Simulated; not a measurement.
**V_Ge in ThGeO4 (I4_1/amd), charge −4**

Aim: the structure, spin and electronic states of V_Ge in ThGeO4 (I4_1/amd) with charge −4. The model is a cell of 48 host atoms with 1 Ge taken out.

Method: plane-wave PAW DFT, PBEsol and r2SCAN; relaxation and single points of a defect supercell at fixed charge in a uniform background.

## 1. The starting structure

The cell holds 47 atoms: 8 Th, 7 Ge and 32 O. Cell: a = 9.748 Å, b = 9.748 Å, c = 10.235 Å, α = 58.3°, β = 58.3°, γ = 63.3°. It derives from ThGeO4 (space group I4_1/amd). Nearest the centre at fractional (0.500, 0.500, 0.500): O29 at 1.76 Å, O33 at 1.76 Å, O46 at 1.76 Å, O18 at 1.76 Å, Th2 at 3.27 Å, Th4 at 3.27 Å, O20 at 3.62 Å, O25 at 3.62 Å. The cell carries charge −4.

Screening for the image-charge correction: ε∞ = (3.93, 3.93, 4.27), ε0 = (14.55, 14.55, 13.71), from a response run on this crystal (DFPT, PBEsol) at that run's own cell.

The cell's shortest repeat is 9.7 Å.

## 2. Geometry, PBEsol

Random displacements of about 0.05 Å break the site symmetry at the start, so that the relaxation can reach a distorted minimum if there is one. Forces are taken at the zone centre alone. The cell holds 4 electrons more than the neutral one, with a uniform background that keeps it neutral on the whole.

The input, qm4.relax/input.yaml:

```yaml
crystal:
  lattice:
    - [0.0, 7.23753662, 6.53044721]
    - [7.23753662, 0.0, 6.53044721]
    - [7.23753662, 7.23753662, 0.0]
  atoms:
    - { symbol: Th, position: [0.0, 0.0, 0.5] }
    - { symbol: Th, position: [0.25, 0.25, 0.75] }
    - { symbol: Th, position: [0.5, 0.5, 0.0] }
    - { symbol: Th, position: [0.75, 0.75, 0.25] }
    - { symbol: Th, position: [0.125, 0.625, 0.375] }
    - { symbol: Th, position: [0.375, 0.875, 0.625] }
    - { symbol: Th, position: [0.625, 0.125, 0.875] }
    - { symbol: Th, position: [0.875, 0.375, 0.125] }
    - { symbol: Ge, position: [0.125, 0.625, 0.875] }
    - { symbol: Ge, position: [0.375, 0.875, 0.125] }
    - { symbol: Ge, position: [0.625, 0.125, 0.375] }
    - { symbol: Ge, position: [0.875, 0.375, 0.625] }
    - { symbol: Ge, position: [0.0, 0.0, 0.0] }
    - { symbol: Ge, position: [0.25, 0.25, 0.25] }
    - { symbol: Ge, position: [0.75, 0.75, 0.75] }
    - { symbol: O, position: [0.00179468, 0.81917169, 0.18082831] }
    - { symbol: O, position: [0.25179468, 0.06917169, 0.43082831] }
    - { symbol: O, position: [0.50179468, 0.31917169, 0.68082831] }
    - { symbol: O, position: [0.75179468, 0.56917169, 0.93082831] }
    - { symbol: O, position: [0.12679468, 0.44417169, 0.87320532] }
    - { symbol: O, position: [0.37679468, 0.69417169, 0.12320532] }
    - { symbol: O, position: [0.62679468, 0.94417169, 0.37320532] }
    - { symbol: O, position: [0.87679468, 0.19417169, 0.62320532] }
    - { symbol: O, position: [0.19417169, 0.87679468, 0.30582831] }
    - { symbol: O, position: [0.44417169, 0.12679468, 0.55582831] }
    - { symbol: O, position: [0.69417169, 0.37679468, 0.80582831] }
    - { symbol: O, position: [0.94417169, 0.62679468, 0.05582831] }
    - { symbol: O, position: [0.06917169, 0.25179468, 0.24820532] }
    - { symbol: O, position: [0.31917169, 0.50179468, 0.49820532] }
    - { symbol: O, position: [0.56917169, 0.75179468, 0.74820532] }
    - { symbol: O, position: [0.81917169, 0.00179468, 0.99820532] }
    - { symbol: O, position: [0.24820532, 0.43082831, 0.25179468] }
    - { symbol: O, position: [0.49820532, 0.68082831, 0.50179468] }
    - { symbol: O, position: [0.74820532, 0.93082831, 0.75179468] }
    - { symbol: O, position: [0.99820532, 0.18082831, 0.00179468] }
    - { symbol: O, position: [0.12320532, 0.80582831, 0.69417169] }
    - { symbol: O, position: [0.37320532, 0.05582831, 0.94417169] }
    - { symbol: O, position: [0.62320532, 0.30582831, 0.19417169] }
    - { symbol: O, position: [0.87320532, 0.55582831, 0.44417169] }
    - { symbol: O, position: [0.05582831, 0.37320532, 0.62679468] }
    - { symbol: O, position: [0.30582831, 0.62320532, 0.87679468] }
    - { symbol: O, position: [0.55582831, 0.87320532, 0.12679468] }
    - { symbol: O, position: [0.80582831, 0.12320532, 0.37679468] }
    - { symbol: O, position: [0.18082831, 0.99820532, 0.81917169] }
    - { symbol: O, position: [0.43082831, 0.24820532, 0.06917169] }
    - { symbol: O, position: [0.68082831, 0.49820532, 0.31917169] }
    - { symbol: O, position: [0.93082831, 0.74820532, 0.56917169] }
  host:
    repeats: [1, 1, 1]
    atoms:
      - { symbol: Th, position: [0.0, 0.0, 0.5] }
      - { symbol: Th, position: [0.25, 0.25, 0.75] }
      # ... 46 more atoms of the perfect host
total_charge: -4
basis:
  ecutwfc: 420
  xc_grid: 2
hamiltonian:
  xc: pbesol
kpoints:
  mp_grid: { grid: [1, 1, 1] }
scf:
  occupations: { method: fixed }
  max_iter: 60
output:
  forces: true
  charged_corrections:
    epsilon: [3.93, 3.93, 4.27]
    static_epsilon: [14.55, 14.55, 13.71]
    defect_position: [0.5, 0.5, 0.5]
relax:
  f_tol: 0.02
  max_steps: 80
  random_displacement: { amplitude: 0.05, seed: 1964 }
checkpoint:
  write: "../qm4.relax.run"
  compress: false
  write_wavefunctions: true
  write_every: 100000
```

Launch:

```bash
> dft run input.yaml --threads 4 --pin off --max-ram 7536MiB --backend cpu --events-out ev --progress --plain --runs-dir out
```

Numbers of over 12 decimals in the logs are rounded to 6 here.

What it wrote:

```text
[... repeated set-up lines and file paths are left out, and long positions are rounded to six places ...]
Engine: dft, aarch64-unknown-linux-gnu
Pseudopotentials: kind: paw
Pseudopotential: Th, paw, valence charge 12, recommended cutoff 420 eV (normal), Th.paw
Pseudopotential: Ge, paw, valence charge 14, recommended cutoff 420 eV (normal), Ge.paw
Pseudopotential: O, paw, valence charge 6, recommended cutoff 420 eV (normal), O.paw
Functional definition: PBEsol
  exchange = pbesol_x
  correlation = pbesol_c
Crystal: 47 atoms, lattice volume = 684.155 Å³
Basis set: ecut = 420 eV, 13357 PW (Γ), exchange–correlation on 144×144×144 points (8 copies of the dense FFT grid, shifted against one another)
Bands: 242, of which v1, the nominal top of the filled ones, is band 195 counted from 1 (194 counted from 0)
Symmetry: 1 space group operations
k-points: 1
Non-local potential: Th, projectors of the file, l = 0: 3, l = 1: 2, l = 2: 2, l = 3: 3
Non-local potential: Ge, projectors of the file, l = 0: 2, l = 1: 2, l = 2: 3, l = 3: 1
Non-local potential: O, projectors of the file, l = 0: 2, l = 1: 2, l = 2: 1
PAW form: soft (Blöchl's): semilocal exchange-correlation on the pseudo side does not see the compensation charge
PAW frozen core: Th, regenerated for the run's functional, and the local potential with it (the file was generated under x = pbe(κ = 0.804, μ = 0.219515), c = pbe(β = 0.066725))
PAW frozen core: Ge, regenerated for the run's functional, and the local potential with it (the file was generated under x = pbe(κ = 0.804, μ = 0.219515), c = pbe(β = 0.066725))
PAW frozen core: O, regenerated for the run's functional, and the local potential with it (the file was generated under x = pbe(κ = 0.804, μ = 0.219515), c = pbe(β = 0.066725))
PAW one-centre angular grid: Th, 590 points (default); XC on 64 Gauss nodes
PAW one-centre angular grid: Ge, 590 points (default); XC on 64 Gauss nodes
PAW one-centre angular grid: O, 110 points (default); XC on 64 Gauss nodes
Initial density: superposition of atomic densities (neutral atoms scaled as one to the charged cell's electrons: chi_scale 0, normalization atom), corrected by the library's trained network
Initial wavefunctions: pseudopotential atomic-orbital guess
Functional: x = pbesol(κ = 0.804, μ = 0.123457), c = pbesol(β = 0.046)
SCF iter   1: F=—  HF=-152181.735631 eV  |F-HF|=—  |Δ(HF+E_count)|=         —  Δρ=4.48e-2  dr2=2.09e1  ethr=1.77e-3  ⟨swp⟩=5.0  Hψ=787  notcnv=0  defer=43
preconditioner: auto → Resta (q_TF=auto, 2.484 Å⁻¹)  ε∞=4.3  [insulator: Δε(μ)=3.108 eV  Ē_g=15.115 eV  n_scr=172 (ndim 8)  ℏωp=27.5 eV  f_vac=0.079  ε∞_Penn≈4.3]
SCF iter   2: F=—  HF=-152176.910449 eV  |F-HF|=—  |Δ(HF+E_count)|=    4.83e0  Δρ=2.13e-2  dr2=2.77e0  ethr=1.77e-3  ⟨swp⟩=4.0  Hψ=467  notcnv=0  defer=45
SCF iter   3: F=—  HF=-152176.219772 eV  |F-HF|=—  |Δ(HF+E_count)|=   6.91e-1  Δρ=7.51e-3  dr2=1.31e0  ethr=7.11e-4  ⟨swp⟩=2.0  Hψ=388  notcnv=0  defer=43
SCF iter   4: F=—  HF=-152175.900025 eV  |F-HF|=—  |Δ(HF+E_count)|=   3.20e-1  Δρ=7.02e-3  dr2=3.18e-1  ethr=3.36e-4  ⟨swp⟩=3.0  Hψ=366  notcnv=0  defer=45
SCF iter   5: F=—  HF=-152175.842646 eV  |F-HF|=—  |Δ(HF+E_count)|=   5.74e-2  Δρ=1.68e-3  dr2=1.85e-2  ethr=8.14e-5  ⟨swp⟩=3.0  Hψ=388  notcnv=0  defer=44
SCF iter   6: F=—  HF=-152175.846554 eV  |F-HF|=—  |Δ(HF+E_count)|=   3.91e-3  Δρ=9.82e-4  dr2=6.50e-3  ethr=4.74e-6  ⟨swp⟩=3.0  Hψ=390  notcnv=0  defer=45
SCF iter   7: F=—  HF=-152175.846802 eV  |F-HF|=—  |Δ(HF+E_count)|=   2.49e-4  Δρ=4.24e-4  dr2=1.24e-3  ethr=1.67e-6  ⟨swp⟩=2.0  Hψ=389  notcnv=0  defer=45
SCF iter   8: F=—  HF=-152175.846818 eV  |F-HF|=—  |Δ(HF+E_count)|=   1.58e-5  Δρ=1.46e-4  dr2=1.54e-4  ethr=3.17e-7  ⟨swp⟩=2.0  Hψ=320  notcnv=0  defer=45
SCF iter   9: F=—  HF=-152175.846931 eV  |F-HF|=—  |Δ(HF+E_count)|=   1.13e-4  Δρ=5.84e-5  dr2=2.63e-5  ethr=3.96e-8  ⟨swp⟩=2.0  Hψ=387  notcnv=0  defer=45
SCF iter  10: F=—  HF=-152175.846951 eV  |F-HF|=—  |Δ(HF+E_count)|=   1.96e-5  Δρ=4.83e-5  dr2=1.62e-5  ethr=2.56e-9  ⟨swp⟩=6.0  Hψ=771  notcnv=0
SCF iter  11: F=-152175.846951 eV  HF=-152175.846951 eV  |F-HF|=2.03e-7  |Δ(HF+E_count)|=   4.39e-7  Δρ=1.38e-5  dr2=1.29e-6  ethr=2.56e-9  ⟨swp⟩=3.0  Hψ=769  notcnv=0
SCF 1 converged in 11 iterations: F = -152175.846951 eV  dr2 = 1.29e-6
  greatest PAW one-centre occupation: 0.999 electrons in one spin orbital (limit 2), on the Ge atom at site 12 (counted from 0), in its partial waves of l = 2
relax step   1: F+E_penalty+E_count = -152175.84695084 eV  Δ(F+E_penalty+E_count) = +0.000e0 eV  max|allowed force component| = 6.435e0 eV/Å  Δτ_max = 0.0000 Å  (11 SCF iters, dr2 threshold 1.00e-5 eV, accepted)
[... the SCF cycles and remarks between the steps are left out from here to the last step ...]
relax step   2: F+E_penalty+E_count = -152180.86429255 eV  Δ(F+E_penalty+E_count) = -5.017e0 eV  max|allowed force component| = 1.591e0 eV/Å  Δτ_max = 0.1918 Å  (7 SCF iters, dr2 threshold 1.00e-4 eV, accepted)
relax step   3: F+E_penalty+E_count = -152181.78523463 eV  Δ(F+E_penalty+E_count) = -9.209e-1 eV  max|allowed force component| = 3.050e-1 eV/Å  Δτ_max = 0.1845 Å  (7 SCF iters, dr2 threshold 1.00e-4 eV, accepted)
relax step   4: F+E_penalty+E_count = -152181.80742519 eV  Δ(F+E_penalty+E_count) = -2.219e-2 eV  max|allowed force component| = 3.420e-2 eV/Å  Δτ_max = 0.0174 Å  (6 SCF iters, dr2 threshold 5.81e-6 eV, accepted)
SCF iter   1: F=—  HF=-152181.807177 eV  |F-HF|=—  |Δ(HF+E_count)|=         —  Δρ=3.90e-4  dr2=6.28e-4  ethr=1.71e-6  ⟨swp⟩=5.0  Hψ=490  notcnv=0  defer=45
SCF iter   2: F=—  HF=-152181.807081 eV  |F-HF|=—  |Δ(HF+E_count)|=   9.64e-5  Δρ=1.90e-4  dr2=1.37e-4  ethr=1.61e-7  ⟨swp⟩=2.0  Hψ=374  notcnv=0  defer=45
SCF iter   3: F=—  HF=-152181.807056 eV  |F-HF|=—  |Δ(HF+E_count)|=   2.48e-5  Δρ=8.53e-5  dr2=4.40e-5  ethr=3.51e-8  ⟨swp⟩=2.0  Hψ=342  notcnv=0  defer=43
SCF iter   4: F=—  HF=-152181.808082 eV  |F-HF|=—  |Δ(HF+E_count)|=   1.03e-3  Δρ=1.53e-5  dr2=1.69e-6  ethr=1.13e-8  ⟨swp⟩=2.0  Hψ=329  notcnv=0  defer=42
SCF iter   5: F=—  HF=-152181.808082 eV  |F-HF|=—  |Δ(HF+E_count)|=   2.03e-7  Δρ=9.49e-6  dr2=5.86e-7  ethr=4.35e-10  ⟨swp⟩=2.0  Hψ=342  notcnv=0  defer=42
SCF iter   6: F=-152181.808082 eV  HF=-152181.808082 eV  |F-HF|=2.71e-8  |Δ(HF+E_count)|=   2.46e-8  Δρ=2.76e-6  dr2=5.36e-8  ethr=2.56e-11  ⟨swp⟩=3.0  Hψ=876  notcnv=0
SCF 5 converged in 6 iterations: F = -152181.808082 eV  dr2 = 5.36e-8
relax step   5: F+E_penalty+E_count = -152181.80808249 eV  Δ(F+E_penalty+E_count) = -6.573e-4 eV  max|allowed force component| = 1.860e-2 eV/Å  Δτ_max = 0.0048 Å  (6 SCF iters, accepted)
NSCF: frozen V_eff on 1 k-points
the band table was solved once a step of the walk had ended and its energy, with any forces and stress, was formed, with the checks that follow a solve (1145 applications of the Hamiltonian). They found nothing against the state; [...]
SCF converged after 6 iterations
Free energy (F): -152181.808082 eV
Harris-Foulkes:  -152181.808082 eV  (|F-HF|=2.71e-8)
Internal energy: -152181.808082 eV  (E = F + TS)
E sigma→0 (E₀):  -152181.808082 eV
Fermi energy:    8.000228 eV
--- Per-component energies (eV) ---
  E_band       = -1537.290719
  E_kinetic    = 8287.787699
  E_local      = -35374.517878  (includes V_loc(G=0)·N_el)
  E_nonlocal   = 5831.545161
  E_hartree    = 14219.630221
  E_xc         = -5992.841223
  E_vxc        = -4930.020283  (∫ρ·V_xc dr)
  E_paw        = -113769.000721  (= ΣΔE_a)
  E_vpaw       = -3791.437296  (= ΣTr[D̂ρ^β])
  E_aug_tail   = 0.079826  (compensation charges beyond the density's cutoff)
  E_ewald      = -25393.144564
  E_core_change = 8.653395  (= ΣΔE_core)
  E_smearing   = -0.000000  (= −TS)
  E_closure    = -0.000000  (closes the sum)
  E_deformation_potential = -67.113740  (in the stress; not in F)
  Σ components = -152181.808082   (vs F -152181.808082, Δ=0.00e0)
--- Forces (eV/Å), atoms counted from 1 ---
  atom   1  Th     0.00074116    -0.00096679     0.00042048
  atom   2  Th    -0.00021300    -0.00120541     0.01840364
  [... 1 atom left out ...]
  atom   4  Th    -0.00021095     0.00172472    -0.01859799
  [... 13 atoms left out ...]
  atom  18  O      0.00035332    -0.00550907    -0.00632082
  [... 1 atom left out ...]
  atom  20  O     -0.00777534     0.00060068     0.00039311
  [... 4 atoms left out ...]
  atom  25  O      0.00764359    -0.00002639     0.00020543
  [... 3 atoms left out ...]
  atom  29  O     -0.00023726     0.00741002    -0.00724224
  [... 3 atoms left out ...]
  atom  33  O     -0.00688877     0.00011495     0.00752898
  [... 5 atoms left out ...]
  atom  39  O      0.00074659    -0.00770512     0.00006119
  [... 2 atoms left out ...]
  atom  42  O     -0.00057672     0.00815563    -0.00087131
  [... 3 atoms left out ...]
  atom  46  O      0.00584138    -0.00132688     0.00691449
  [... 1 atom left out ...]
  max |Σ_I F_I| component: 2.40e-5 eV/Å
--- Charged-cell corrections in eV (Makov–Payne, q = -4.000 e, ε = [14.550, 14.550, 13.710]) ---
  F (periodic)     = -152181.808082  (uncorrected; the corrections below are reported, never added to it)
  E_corr1          = +2.647000  (monopole, q²α_M/2ε̄L, of the cell on which ε is isotropic)
  F Makov-Payne    = -152179.161082  (F + E_corr1; no measured alignment; for a localised charge, not one spread in a band: unchecked)
  no potential alignment in this run, which stands beside a crystal: run the host's input off dft write-host-input, and read the two finished runs by dft place-levels (neither reads a slab, a wire or a sheet, whose cell leaves a vacuum)
--- Band table (eV) ---
  k-point 0: bands = ["-29.4695", "-29.4686", "-28.7027", "-28.6994", [... 234 left out ...] "13.7367", "13.7477", "13.7954", "13.7955"]
--- Relaxed structure (5 steps of the walk, 5 accepted, 0 SCFs on fresh bases) ---
  F+E_penalty+E_count = -152181.80808249 eV   max|allowed force component| = 1.860e-2 eV/Å
  atoms:
    - { symbol: Th, position: [-0.000220, 0.000158, 0.500583] }
    - { symbol: Th, position: [0.266347, 0.266718, 0.734013] }
    [... 1 atom left out ...]
    - { symbol: Th, position: [0.733206, 0.733597, 0.267133] }
    [... 13 atoms left out ...]
    - { symbol: O, position: [0.493634, 0.289005, 0.711728] }
    [... 1 atom left out ...]
    - { symbol: O, position: [0.128259, 0.450405, 0.872045] }
    [... 4 atoms left out ...]
    - { symbol: O, position: [0.450017, 0.128653, 0.550357] }
    [... 3 atoms left out ...]
    - { symbol: O, position: [0.288618, 0.494029, 0.506715] }
    [... 3 atoms left out ...]
    - { symbol: O, position: [0.505892, 0.711323, 0.494422] }
    [... 5 atoms left out ...]
    - { symbol: O, position: [0.871282, 0.549923, 0.450789] }
    [... 2 atoms left out ...]
    - { symbol: O, position: [0.549540, 0.871684, 0.129084] }
    [... 3 atoms left out ...]
    - { symbol: O, position: [0.710977, 0.506258, 0.289457] }
    [... 1 atom left out ...]
```

Run time: 25 s. Hardware: 4 threads of Arm Neoverse V1, shared host; peak memory 0.96 GiB.

Relaxation path:

```tsv
step	energy less that of the first step (eV)	largest force component (eV/Å)
1	0.0000	6.4351
2	-5.0173	1.5915
3	-5.9383	0.3050
4	-5.9605	0.0342
5	-5.9611	0.0186
```

The atoms that moved most (Å, from the sites as typed, ahead of the random displacement, the mean shift of all atoms taken out):

```tsv
atom	dx	dy	dz	length
O46	-0.162	0.001	0.250	0.298
O29	0.000	-0.162	-0.250	0.298
O18	0.000	0.162	-0.250	0.298
O33	0.162	0.000	0.250	0.298
Th4	0.000	0.000	-0.216	0.216
Th2	0.000	0.000	0.216	0.216
O27	0.002	0.000	0.137	0.137
O40	0.000	0.002	-0.137	0.137
```

The largest force component ends at 0.0186 eV/Å, within the tolerance of 0.02 eV/Å. The energy fell by 5.96 eV, counted from the randomly displaced start.

The atoms nearest to the centre after the run:

```tsv
atom	distance (Å)
O46	2.049
O29	2.052
O18	2.055
O33	2.057
Th4	3.048
Th2	3.049
O25	3.601
O42	3.602
O39	3.606
O20	3.608
```

[end of part 1 of 2]

[Logs are printed without paths, hosts, clocks, repeated set-up lines and the standing remarks that a program may print on its own settings, such as how far it seeks lower states.]

[Hosts, paths, dates, database ids (printed as entryN), source tags and the programs' standing remarks are cut or masked in the printed files.]

[A defect's name tells the site on which it was built; relaxed atoms can leave that site.]

[For some hosts the program warned that the k-mesh of the response run may be too coarse for force constants and the static dielectric constant; such warnings are not shown here.]
